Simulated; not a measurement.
**PtCl2: complex band structure**

How good a tunnel barrier is PtCl2, and along which direction does it leak most?

Method: PBE DFT, plane waves, PAW files, in the first sound run; inputs show where later runs differ.

## (1) Set-up

Symmetry: C2/m, No. 12, monoclinic system. Conventional cell: a = 12.443 Å, b = 3.422 Å, c = 7.404 Å, α = 90.00°, β = 105.70°, γ = 90.00°. Nearest to Pt lie 4 Cl at 2.31 Å. Nearest to Cl lie 2 Pt at 2.31 Å. Cl has 2 Pt at 2.31 Å nearest. Farther neighbours and most contacts between anions are not listed.

## (2) Band edges

The energy window and the wavevectors of the next steps follow from the band edges, so these are searched first, off the mesh as well.

Contents of input.yaml:

```yaml
crystal:
  lattice:
    - [6.2214825907, -1.71111325, 0.0]
    - [6.2214825907, 1.71111325, 0.0]
    - [-2.002957414, 0.0, 7.1278594565]
  atoms:
    - { symbol: Pt, position: [0.5226275, 0.5226275, 0.75633119] }
    - { symbol: Pt, position: [0.4773725, 0.4773725, 0.24366881] }
    - { symbol: Cl, position: [0.15231177, 0.15231177, 0.80604757] }
    - { symbol: Cl, position: [0.84768823, 0.84768823, 0.19395243] }
    - { symbol: Cl, position: [0.10700349, 0.10700349, 0.2907389] }
    - { symbol: Cl, position: [0.89299651, 0.89299651, 0.7092611] }
kpoints:
  mp_grid: { grid: [7, 7, 3] }
  band_path: { path: [VBM, CBM], npoints: 30 }
scf:
  occupations: { method: fixed }
hamiltonian:
  xc: pbe
output:
  eigenvalues: true
```

Command:

```bash
$ dft run input.yaml --threads 2 --pin off --max-ram 4096MiB --backend cpu --events-out ev --progress --plain --runs-dir out
```

Numbers of over 12 decimals in the logs are rounded to 6 here.

What it wrote:

```text
Engine: dft, aarch64-unknown-linux-gnu
Pseudopotentials: kind: paw
Pseudopotential: Pt, paw, valence charge 18, recommended cutoff 420 eV (normal), Pt.paw
Pseudopotential: Cl, paw, valence charge 7, recommended cutoff 420 eV (normal), Cl.paw
Functional definition: PBE
  parameter kappa = 0.804
  parameter beta = 0.066725
  exchange = pbe_x(kappa = kappa, mu = beta*pi^2/3)
  correlation = pbe_c(beta = beta)
Crystal: 6 atoms, lattice volume = 151.762 Å³
Basis set: ecut = 420 eV, 2979 PW (Γ)
Bands: 39, of which v1, the nominal top of the filled ones, is band 32 counted from 1 (31 counted from 0)
Symmetry: 4 space group operations
Space group: C2/m (ITA 12), of the structure as read, at distance tolerance 5.3e-5 Å
k-points: 44 of 147
Non-local potential: Pt, projectors of the file, l = 0: 3, l = 1: 2, l = 2: 2, l = 3: 1
Non-local potential: Cl, projectors of the file, l = 0: 2, l = 1: 2, l = 2: 2
PAW form: soft (Blöchl's): semilocal exchange-correlation on the pseudo side does not see the compensation charge
PAW one-centre angular grid: Pt, 590 points (default); XC on 64 Gauss nodes
PAW one-centre angular grid: Cl, 110 points (default); XC on 64 Gauss nodes
Initial density: superposition of atomic densities (neutral atoms: chi_scale 0, normalization atom), corrected by the library's trained network
Initial wavefunctions: pseudopotential atomic-orbital guess
Functional: x = pbe(κ = 0.804, μ = 0.219515), c = pbe(β = 0.066725)
SCF iter   1: F=—  HF=-29366.061764 eV  |F-HF|=—  |Δ(HF+E_count)|=         —  Δρ=2.59e-3  dr2=8.70e-3  ethr=1.77e-3  ⟨swp⟩=4.8  Hψ=6084  notcnv=0  defer=220
preconditioner: auto → Resta (q_TF=auto, 2.363 Å⁻¹)  ε∞=5.3  [insulator: Δε(μ)=0.891 eV  Ē_g=10.073 eV  n_scr=32 (ndim 8)  ℏωp=20.9 eV  f_vac=0.134  ε∞_Penn≈5.3]
SCF iter   2: F=—  HF=-29366.061951 eV  |F-HF|=—  |Δ(HF+E_count)|=   1.87e-4  Δρ=1.18e-3  dr2=1.05e-3  ethr=1.36e-5  ⟨swp⟩=2.0  Hψ=3212  notcnv=0  defer=220
SCF iter   3: F=—  HF=-29366.062485 eV  |F-HF|=—  |Δ(HF+E_count)|=   5.33e-4  Δρ=5.89e-4  dr2=3.20e-4  ethr=1.65e-6  ⟨swp⟩=2.1  Hψ=2467  notcnv=0  defer=220
SCF iter   4: F=—  HF=-29366.062840 eV  |F-HF|=—  |Δ(HF+E_count)|=   3.56e-4  Δρ=8.66e-5  dr2=1.60e-5  ethr=5.00e-7  ⟨swp⟩=2.0  Hψ=2491  notcnv=0  defer=220
SCF iter   5: F=—  HF=-29366.062971 eV  |F-HF|=—  |Δ(HF+E_count)|=   1.31e-4  Δρ=2.25e-5  dr2=8.82e-7  ethr=2.51e-8  ⟨swp⟩=2.0  Hψ=2566  notcnv=0  defer=121
SCF iter   6: F=-29366.062973 eV  HF=-29366.062973 eV  |F-HF|=6.19e-8  |Δ(HF+E_count)|=   1.15e-6  Δρ=5.85e-6  dr2=6.67e-8  ethr=1.56e-10  ⟨swp⟩=10.8  Hψ=7126  notcnv=0
SCF 1 converged in 6 iterations: F = -29366.062973 eV  dr2 = 6.67e-8
  greatest PAW one-centre occupation: 1.000 electrons in one spin orbital (limit 2), on the Pt atom at site 1 (counted from 0), in its partial waves of l = 0
NSCF: frozen V_eff on 68 k-points
NSCF: frozen V_eff on 68 k-points
[...]
SCF converged after 6 iterations
Free energy (F): -29366.062973 eV
Harris-Foulkes:  -29366.062973 eV  (|F-HF|=6.19e-8)
Internal energy: -29366.062973 eV  (E = F + TS)
E sigma→0 (E₀):  -29366.062973 eV
Fermi energy:    5.735580 eV
--- Per-component energies (eV) ---
  E_band       = -906.116173
  E_kinetic    = 1919.483015
  E_local      = -7780.950492  (includes V_loc(G=0)·N_el)
  E_nonlocal   = 516.545073
  E_hartree    = 3046.678121
  E_xc         = -948.316653
  E_vxc        = -1088.648860  (∫ρ·V_xc dr)
  E_paw        = -21546.199800  (= ΣΔE_a)
  E_vpaw       = -565.897761  (= ΣTr[D̂ρ^β])
  E_aug_tail   = 0.000731  (compensation charges beyond the density's cutoff)
  E_ewald      = -4573.302967
  E_smearing   = -0.000000  (= −TS)
  E_closure    = 0.000000  (closes the sum)
  Σ components = -29366.062973   (vs F -29366.062973, Δ=0.00e0)
--- Band table (eV; the first three rows and the last of 44) ---
  k-point 0: bands = [... 28 lower, 4.3081, 5.3773, 5.5435, 5.6213, 7.3204, 7.4767, 9.3171, 10.4123, ... 3 higher]
  k-point 1: bands = [... 28 lower, 4.2900, 5.0900, 5.4453, 5.5843, 7.3498, 7.4448, 9.6109, 10.2040, ... 3 higher]
  k-point 2: bands = [... 28 lower, 4.6572, 5.1920, 5.4391, 5.5050, 7.0760, 7.1387, 9.9935, 10.4686, ... 3 higher]
  k-point 43: bands = [... 28 lower, 4.5993, 5.1329, 5.2278, 5.4142, 7.0140, 7.0753, 10.5473, 10.7196, ... 3 higher]
```

Elapsed: 65 s, on 2 threads of Arm Neoverse N1, shared host; peak memory 0.5 GiB; 2.1 min of CPU time.

In the SCF lines HF is the Harris–Foulkes energy and dr2 the Hartree energy of the density residual, in eV; the loop may stop once dr2 is under the threshold and the program's other checks hold. Hψ counts applications of the Hamiltonian.

This step gave:

```
free energy         : -29366.0630 eV
Fermi energy        : 5.736 eV
gap on the k-mesh   : 0.8878 eV
gap on path         : 0.8333 eV, by band count; negative where bands overlap
direct gap on path  : 1.063 eV
edge places on path : 0, 1.451 1/A along the path
```

The electronic bands at the labelled points (eV, zero at the Fermi level (highest filled level under fixed occupations); v1 is the highest filled band, c1 the lowest empty one):

```csv
point,v4,v3,v2,v1,c1,c2,c3,c4
VBM,-1.43,-0.41,-0.16,0.01,1.83,1.88,4.80,5.04
halfway,-1.22,-0.72,-0.30,-0.15,1.43,1.51,4.13,4.67
CBM,-1.03,-0.69,-0.68,-0.22,0.84,1.11,4.45,4.75
```

The searched edges give 0.833 eV, under the 0.888 eV of the mesh, which misses an edge.

## (3) Decaying states in the gap

This step: PBE DFT, plane waves, PAW files; complex bands by layer matching along the plane's normal.

The same crystal is laid in a cell whose first two vectors span the (100) plane (indices of the standard conventional cell, whose axes can be ordered otherwise than in the bulk input). At fixed energy and wavevector in the plane the solver finds all kz, real and complex. A few wavevectors are listed, (0, 0), (-0.0026, 0.263) and (0.5, 0) in units of the plane's reciprocal vectors; the slowest state needn't be among them.

Contents of input.yaml:

```yaml
crystal:
  lattice:
    - [7.40393266, 0.0, 0.0]
    - [0.0, 3.4222265, 0.0]
    - [1.6830737465, 1.71111325, 5.9894998447]
  atoms:
    - { symbol: Pt, position: [0.24366881, 0.4773725, 0.045255] }
    - { symbol: Pt, position: [0.75633119, 0.5226275, 0.954745] }
    - { symbol: Cl, position: [0.19395243, 0.84768823, 0.30462354] }
    - { symbol: Cl, position: [0.80604757, 0.15231177, 0.69537646] }
    - { symbol: Cl, position: [0.7092611, 0.89299651, 0.21400698] }
    - { symbol: Cl, position: [0.2907389, 0.10700349, 0.78599302] }
kpoints:
  mp_grid: { grid: [3, 7, 7] }
scf:
  occupations: { method: fixed }
hamiltonian:
  xc: pbe
output:
  eigenvalues: true
  transmission:
    leads: [[0, 0]]
    kpoints: [[0.0, 0.0], [-0.0026, 0.263], [0.5, 0.0]]
    e_range: [-1.0, 1.83]
    de: 0.07
```

What it wrote:

```text
[...]
Crystal: 6 atoms, lattice volume = 151.762 Å³
Basis set: ecut = 420 eV, 2979 PW (Γ)
Bands: 39, of which v1, the nominal top of the filled ones, is band 32 counted from 1 (31 counted from 0)
Symmetry: 4 space group operations
[...]
k-points: 44 of 147
[...]
SCF iter   1: F=—  HF=-29366.061827 eV  |F-HF|=—  |Δ(HF+E_count)|=         —  Δρ=2.59e-3  dr2=8.70e-3  ethr=1.77e-3  ⟨swp⟩=4.8  Hψ=6053  notcnv=0  defer=220
[...]
SCF iter   6: F=-29366.062979 eV  HF=-29366.062979 eV  |F-HF|=6.37e-8  |Δ(HF+E_count)|=   1.15e-6  Δρ=5.88e-6  dr2=6.70e-8  ethr=1.56e-10  ⟨swp⟩=11.0  Hψ=7138  notcnv=0
SCF 1 converged in 6 iterations: F = -29366.062979 eV  dr2 = 6.70e-8
[...]
transmission: 10 of 30 steps passed
transmission: 20 of 30 steps passed
transmission: 30 of 30 steps passed
SCF converged after 6 iterations
Free energy (F): -29366.062979 eV
[...]
Internal energy: -29366.062979 eV  (E = F + TS)
E sigma→0 (E₀):  -29366.062979 eV
Fermi energy:    5.735581 eV
[...]
--- Band table (eV; the first three rows and the last of 44) ---
  k-point 0: bands = [... 28 lower, 4.3081, 5.3773, 5.5435, 5.6213, 7.3204, 7.4767, 9.3171, 10.4123, ... 3 higher]
  k-point 1: bands = [... 28 lower, 4.3082, 5.3959, 5.5302, 5.6458, 7.3697, 7.4988, 9.5227, 10.3623, ... 3 higher]
  k-point 2: bands = [... 28 lower, 4.3084, 5.3801, 5.5429, 5.6964, 7.4777, 7.5525, 10.0430, 10.3937, ... 3 higher]
  k-point 43: bands = [... 28 lower, 4.5027, 5.1062, 5.3129, 5.4404, 7.2490, 7.3900, 10.0694, 10.2393, ... 3 higher]
--- Transmission ---
  basis      : 223 plane waves across, 10 finite elements along
  points     : 3, as listed
  energies   : 41 from -1.000000 to 1.800000 eV about the Fermi level, 0.070000 eV apart; the leads are filled to 0.443898 eV, and channels, transmission and decay are at 0.470000 eV
  crystal 0  : Cl4Pt2, at the sites [0, 0], period 5.9895 Å: whole cells are its period
    offset         : up to 0.0000 Å between an atom of the period and one for which it stands
    channels       : 0.000000e0 a spin
    conductance    : none, the energies end too early or step too widely for 300 K: set another output.transmission.e_range or a lower de, or, where they end at an eighth of basis.ecutwfc, a higher one
    slowest decay  : 0.2469 /Å at (-0.0026, 0.2630)
```

Wall time 1.8 min (2 threads); peak memory 0.65 GiB; 2.7 min of CPU time.

This step gave:

| Quantity | Value |
| --- | --- |
| level to which the leads are filled | 0.4439 eV from the Fermi level |
| decay constant at the filling level, zone centre | 0.4048 Å⁻¹ |
| decay constant at the filling level, slowest listed point | 0.2469 Å⁻¹ |

K parallel (0, 0); values up to 1.5 1/Å, a degenerate pair printed once or twice; energies at which all values exceed this have no row. Table of Im kz of the slowest decaying states by energy, zero at the highest filled level on the SCF mesh:

```csv
energy (eV),decay 1 (Å⁻¹),decay 2 (Å⁻¹),decay 3 (Å⁻¹),decay 4 (Å⁻¹)
-1.00,0.360,0.373,0.413,0.578
-0.79,0.332,0.363,0.381,0.574
-0.58,0.277,0.280,0.383,0.541
-0.37,0.0922,0.369,0.467,0.557
-0.23,0.105,0.311,0.430,0.549
-0.02,0.389,0.402,0.472,0.535
0.19,0.362,0.408,0.487,0.517
0.40,0.406,0.477,0.482,0.495
0.61,0.403,0.468,0.481,0.545
0.82,0.398,0.434,0.483,0.592
1.03,0.389,0.393,0.485,0.558
1.17,0.351,0.388,0.485,0.523
1.38,0.265,0.380,0.453,0.484
1.59,0.331,0.370,0.483,0.688
1.80,0.358,0.479,0.703,0.707
```

K parallel (-0.0026, 0.263); values up to 1.5 1/Å, a degenerate pair printed once or twice; energies at which all values exceed this have no row. The Im kz of the slowest decaying states by energy, zero at the highest filled level on the SCF mesh:

```csv
energy (eV),decay 1 (Å⁻¹),decay 2 (Å⁻¹),decay 3 (Å⁻¹),decay 4 (Å⁻¹)
-1.00,0.150,0.152,0.247,0.346
-0.86,0.274,0.274,0.290,0.451
-0.79,0.284,0.284,0.308,0.440
-0.65,0.334,0.401,0.403,0.524
-0.58,0.0932,0.332,0.431,0.433
-0.44,0.337,0.403,0.459,0.461
-0.30,0.332,0.456,0.459,0.472
-0.23,0.239,0.393,0.402,0.411
-0.09,0.340,0.487,0.507,0.511
-0.02,0.333,0.498,0.528,0.533
0.12,0.316,0.501,0.571,0.581
0.26,0.294,0.486,0.576,0.580
0.33,0.280,0.472,0.573,0.578
0.47,0.247,0.439,0.551,0.603
0.54,0.226,0.420,0.546,0.612
0.68,0.171,0.378,0.540,0.624
0.82,0.0608,0.324,0.536,0.621
0.89,0.290,0.535,0.619,0.620
1.03,0.187,0.532,0.616,0.617
1.10,0.0704,0.531,0.615,0.616
1.24,0.528,0.612,0.613,0.658
1.38,0.118,0.525,0.610,0.610
1.45,0.0510,0.200,0.524,0.608
1.59,0.156,0.286,0.520,0.605
1.66,0.184,0.315,0.519,0.603
1.80,0.225,0.359,0.515,0.599
```

K parallel (0.5, 0); values up to 1.5 1/Å, a degenerate pair printed once or twice; energies at which all values exceed this have no row. Table of Im kz of the slowest decaying states by energy, zero at the highest filled level on the SCF mesh:

```csv
energy (eV),decay 1 (Å⁻¹),decay 2 (Å⁻¹),decay 3 (Å⁻¹),decay 4 (Å⁻¹)
-1.00,0.267,0.398,0.597,0.604
-0.86,0.413,0.420,0.564,0.617
-0.72,0.415,0.425,0.614,0.660
-0.58,0.381,0.396,0.609,0.713
-0.44,0.325,0.364,0.603,0.744
-0.30,0.172,0.270,0.333,0.596
-0.16,0.337,0.588,0.778,1.17
-0.02,0.290,0.376,0.578,0.787
0.12,0.362,0.396,0.567,0.794
0.26,0.406,0.408,0.554,0.799
0.40,0.417,0.438,0.540,0.802
0.54,0.423,0.463,0.523,0.803
0.68,0.427,0.483,0.504,0.804
0.82,0.429,0.481,0.499,0.803
0.96,0.430,0.455,0.512,0.802
1.10,0.422,0.431,0.524,0.800
1.24,0.381,0.430,0.533,0.797
1.38,0.326,0.428,0.541,0.794
1.52,0.242,0.426,0.547,0.790
1.66,0.0983,0.423,0.553,0.786
1.80,0.419,0.557,0.781,1.19
```

At the listed wavevectors the last open channel is at -0.02 eV and the next at +0.89 eV on the grid. At +0.47 eV, the grid energy nearest the filling level (the middle of the gap on the SCF mesh), the slowest state at the listed wavevectors decays with κ = 0.247 Å⁻¹, its amplitude falling by e over 4.1 Å. Through 1 nm of this crystal that state's transmission falls by exp(−2 × 0.247 Å⁻¹ × 10 Å) = 0.0072.

## (4) Decay over the two-dimensional zone

The listed points could miss the slowest state, so one energy near mid-gap is solved on a mesh of 8×16.

Edit input.yaml of step 3 so:

```diff
@@ -20,6 +20,2 @@
   eigenvalues: true
-  transmission:
-    leads: [[0, 0]]
-    kpoints: [[0.0, 0.0], [-0.0026, 0.263], [0.5, 0.0]]
-    e_range: [-1.0, 1.83]
-    de: 0.07
+  transmission: { leads: [[0, 0]], kmesh: [8, 16], e_range: [0.42, 0.43], de: 0.05 }
```

What it wrote:

```text
[...]
Crystal: 6 atoms, lattice volume = 151.762 Å³
Basis set: ecut = 420 eV, 2979 PW (Γ)
Bands: 39, of which v1, the nominal top of the filled ones, is band 32 counted from 1 (31 counted from 0)
Symmetry: 4 space group operations
[...]
k-points: 44 of 147
[...]
SCF iter   1: F=—  HF=-29366.061827 eV  |F-HF|=—  |Δ(HF+E_count)|=         —  Δρ=2.59e-3  dr2=8.70e-3  ethr=1.77e-3  ⟨swp⟩=4.8  Hψ=6053  notcnv=0  defer=220
[...]
SCF iter   6: F=-29366.062979 eV  HF=-29366.062979 eV  |F-HF|=6.37e-8  |Δ(HF+E_count)|=   1.15e-6  Δρ=5.88e-6  dr2=6.70e-8  ethr=1.56e-10  ⟨swp⟩=11.0  Hψ=7138  notcnv=0
SCF 1 converged in 6 iterations: F = -29366.062979 eV  dr2 = 6.70e-8
[...]
transmission: 60 of 450 steps passed
transmission: 100 of 450 steps passed
[...]
transmission: 450 of 450 steps passed
SCF converged after 6 iterations
Free energy (F): -29366.062979 eV
[...]
Internal energy: -29366.062979 eV  (E = F + TS)
E sigma→0 (E₀):  -29366.062979 eV
Fermi energy:    5.735581 eV
[...]
--- Band table (eV; the first three rows and the last of 44) ---
  k-point 0: bands = [... 28 lower, 4.3081, 5.3773, 5.5435, 5.6213, 7.3204, 7.4767, 9.3171, 10.4123, ... 3 higher]
  k-point 1: bands = [... 28 lower, 4.3082, 5.3959, 5.5302, 5.6458, 7.3697, 7.4988, 9.5227, 10.3623, ... 3 higher]
  k-point 2: bands = [... 28 lower, 4.3084, 5.3801, 5.5429, 5.6964, 7.4777, 7.5525, 10.0430, 10.3937, ... 3 higher]
  k-point 43: bands = [... 28 lower, 4.5027, 5.1062, 5.3129, 5.4404, 7.2490, 7.3900, 10.0694, 10.2393, ... 3 higher]
--- Transmission ---
  basis      : 223 plane waves across, 10 finite elements along
  points     : 45, standing for a mesh of 8 x 16
  energies   : 1 from 0.420000 to 0.420000 eV about the Fermi level; the leads are filled to 0.443898 eV, and channels, transmission and decay are at 0.420000 eV
  crystal 0  : Cl4Pt2, at the sites [0, 0], period 5.9895 Å: whole cells are its period
[...]
channels       : 0.000000e0 a spin
    conductance    : none, crystal 0 has no channel at the energies, or these end too early or step too widely for 300 K: set another output.transmission.e_range or a lower de, or, where they end at an eighth of basis.ecutwfc, a higher one
    slowest decay  : 0.2612 /Å at (0.0000, 0.3125)
```

The job ended after 2.4 min (2 threads; peak memory 0.7 GiB).

This step gave:

| Item | Value |
| --- | --- |
| least decay constant on the mesh | 0.2612 Å⁻¹ |

Slowest decay constant (1/Å; 0 where a channel is open) over k1 and k2. At 0.4200 eV from the Fermi level.

Values, 16 rows by 8 columns:
```
0.522 0.493 0.482 0.476 0.473 0.476 0.482 0.493
0.366 0.355 0.349 0.347 0.348 0.347 0.349 0.355
0.302 0.283 0.270 0.263 0.261 0.263 0.270 0.283
0.323 0.302 0.286 0.277 0.275 0.277 0.286 0.302
0.431 0.413 0.401 0.396 0.397 0.396 0.401 0.413
0.447 0.435 0.423 0.419 0.420 0.419 0.423 0.435
0.465 0.449 0.440 0.438 0.440 0.438 0.440 0.449
0.418 0.406 0.402 0.404 0.406 0.404 0.402 0.406
0.465 0.449 0.440 0.438 0.440 0.438 0.440 0.449
0.447 0.435 0.423 0.419 0.420 0.419 0.423 0.435
0.431 0.413 0.401 0.396 0.397 0.396 0.401 0.413
0.323 0.302 0.286 0.277 0.275 0.277 0.286 0.302
0.302 0.283 0.270 0.263 0.261 0.263 0.270 0.283
0.366 0.355 0.349 0.347 0.348 0.347 0.349 0.355
0.522 0.493 0.482 0.476 0.473 0.476 0.482 0.493
0.527 0.500 0.486 0.480 0.478 0.480 0.486 0.500
```
Columns: k1 (b1) from -0.5 to 0.375; rows upwards: k2 (b2) from -0.5 to 0.438.

The least value on the mesh is 0.261 Å⁻¹ at +0.42 eV. At that energy the listed points give about 0.260 Å⁻¹ by interpolation, so the mesh holds no clearly slower state.

## (5) Band edges at another level

The geometry of step 2 again, with the functional changed.

Total energies of two functionals don't compare.

This step: LDA DFT, plane waves, PAW files.

The edges again with LDA, at the same atoms.

Contents of input.yaml:

```yaml
crystal:
  lattice:
    - [6.2214825907, -1.71111325, 0.0]
    - [6.2214825907, 1.71111325, 0.0]
    - [-2.002957414, 0.0, 7.1278594565]
  atoms:
    - { symbol: Pt, position: [0.5226275, 0.5226275, 0.75633119] }
    - { symbol: Pt, position: [0.4773725, 0.4773725, 0.24366881] }
    - { symbol: Cl, position: [0.15231177, 0.15231177, 0.80604757] }
    - { symbol: Cl, position: [0.84768823, 0.84768823, 0.19395243] }
    - { symbol: Cl, position: [0.10700349, 0.10700349, 0.2907389] }
    - { symbol: Cl, position: [0.89299651, 0.89299651, 0.7092611] }
kpoints:
  mp_grid: { grid: [7, 7, 3] }
  band_path: { path: [VBM, CBM], npoints: 30 }
scf:
  occupations: { method: fixed }
hamiltonian:
  xc: lda
output:
  eigenvalues: true
```

What it wrote:

```text
[...]
Crystal: 6 atoms, lattice volume = 151.762 Å³
Basis set: ecut = 420 eV, 2979 PW (Γ)
Bands: 39, of which v1, the nominal top of the filled ones, is band 32 counted from 1 (31 counted from 0)
Symmetry: 4 space group operations
[...]
k-points: 44 of 147
[...]
SCF iter   1: F=—  HF=-28667.856218 eV  |F-HF|=—  |Δ(HF+E_count)|=         —  Δρ=6.85e-3  dr2=5.97e-2  ethr=1.77e-3  ⟨swp⟩=4.9  Hψ=6102  notcnv=0  defer=217
[...]
SCF iter   8: F=-28667.837818 eV  HF=-28667.837818 eV  |F-HF|=1.40e-9  |Δ(HF+E_count)|=   5.26e-8  Δρ=1.70e-6  dr2=1.28e-8  ethr=1.56e-10  ⟨swp⟩=9.8  Hψ=5564  notcnv=0
SCF 1 converged in 8 iterations: F = -28667.837818 eV  dr2 = 1.28e-8
[...]
NSCF: frozen V_eff on 68 k-points
[...]
SCF converged after 8 iterations
Free energy (F): -28667.837818 eV
[...]
Internal energy: -28667.837818 eV  (E = F + TS)
E sigma→0 (E₀):  -28667.837818 eV
Fermi energy:    5.477154 eV
[...]
--- Band table (eV; the first three rows and the last of 44) ---
  k-point 0: bands = [... 28 lower, 4.0073, 5.0853, 5.2492, 5.3550, 6.9620, 7.1261, 8.7614, 9.9314, ... 3 higher]
  k-point 1: bands = [... 28 lower, 3.9595, 4.7746, 5.1683, 5.3147, 6.9930, 7.0925, 9.0741, 9.7087, ... 3 higher]
  k-point 2: bands = [... 28 lower, 4.3728, 4.9110, 5.1724, 5.2001, 6.6960, 6.7617, 9.4689, 9.9959, ... 3 higher]
  k-point 43: bands = [... 28 lower, 4.3059, 4.8243, 4.9471, 5.1449, 6.6246, 6.6920, 10.0893, 10.2699, ... 3 higher]
```

It took 64 s on 2 threads; peak memory 0.49 GiB; 2.1 min of CPU time.

This step gave:

```yaml
free_energy: -28667.8378 eV
fermi_energy: 5.477 eV
gap_on_the_k_mesh: 0.7198 eV
gap_on_path: 0.6628 eV, by band count; negative where bands overlap
direct_gap_on_path: 0.9393 eV
```

The electronic bands at the labelled points (eV, zero at the Fermi level (highest filled level under fixed occupations); v1 is the highest filled band, c1 the lowest empty one):

```csv
point,v4,v3,v2,v1,c1,c2,c3,c4
VBM,-1.47,-0.44,-0.20,0.01,1.74,1.80,4.59,4.85
halfway,-1.24,-0.75,-0.31,-0.20,1.29,1.39,3.89,4.50
CBM,-1.06,-0.71,-0.69,-0.27,0.67,0.97,4.23,4.57
```

The searched edges give 0.663 eV, under the 0.720 eV of the mesh, which misses an edge.

For the gap on path, step 2 gave 0.833 eV; this run, with LDA, gives 0.663 eV.

[end of part 1 of 2]

[Logs are printed without paths, hosts, clocks, repeated set-up lines and the standing remarks that a program may print on its own settings, such as how far it seeks lower states.]

[Hosts, paths, dates, database ids (printed as entryN), source tags and the programs' standing remarks are cut or masked in the printed files.]
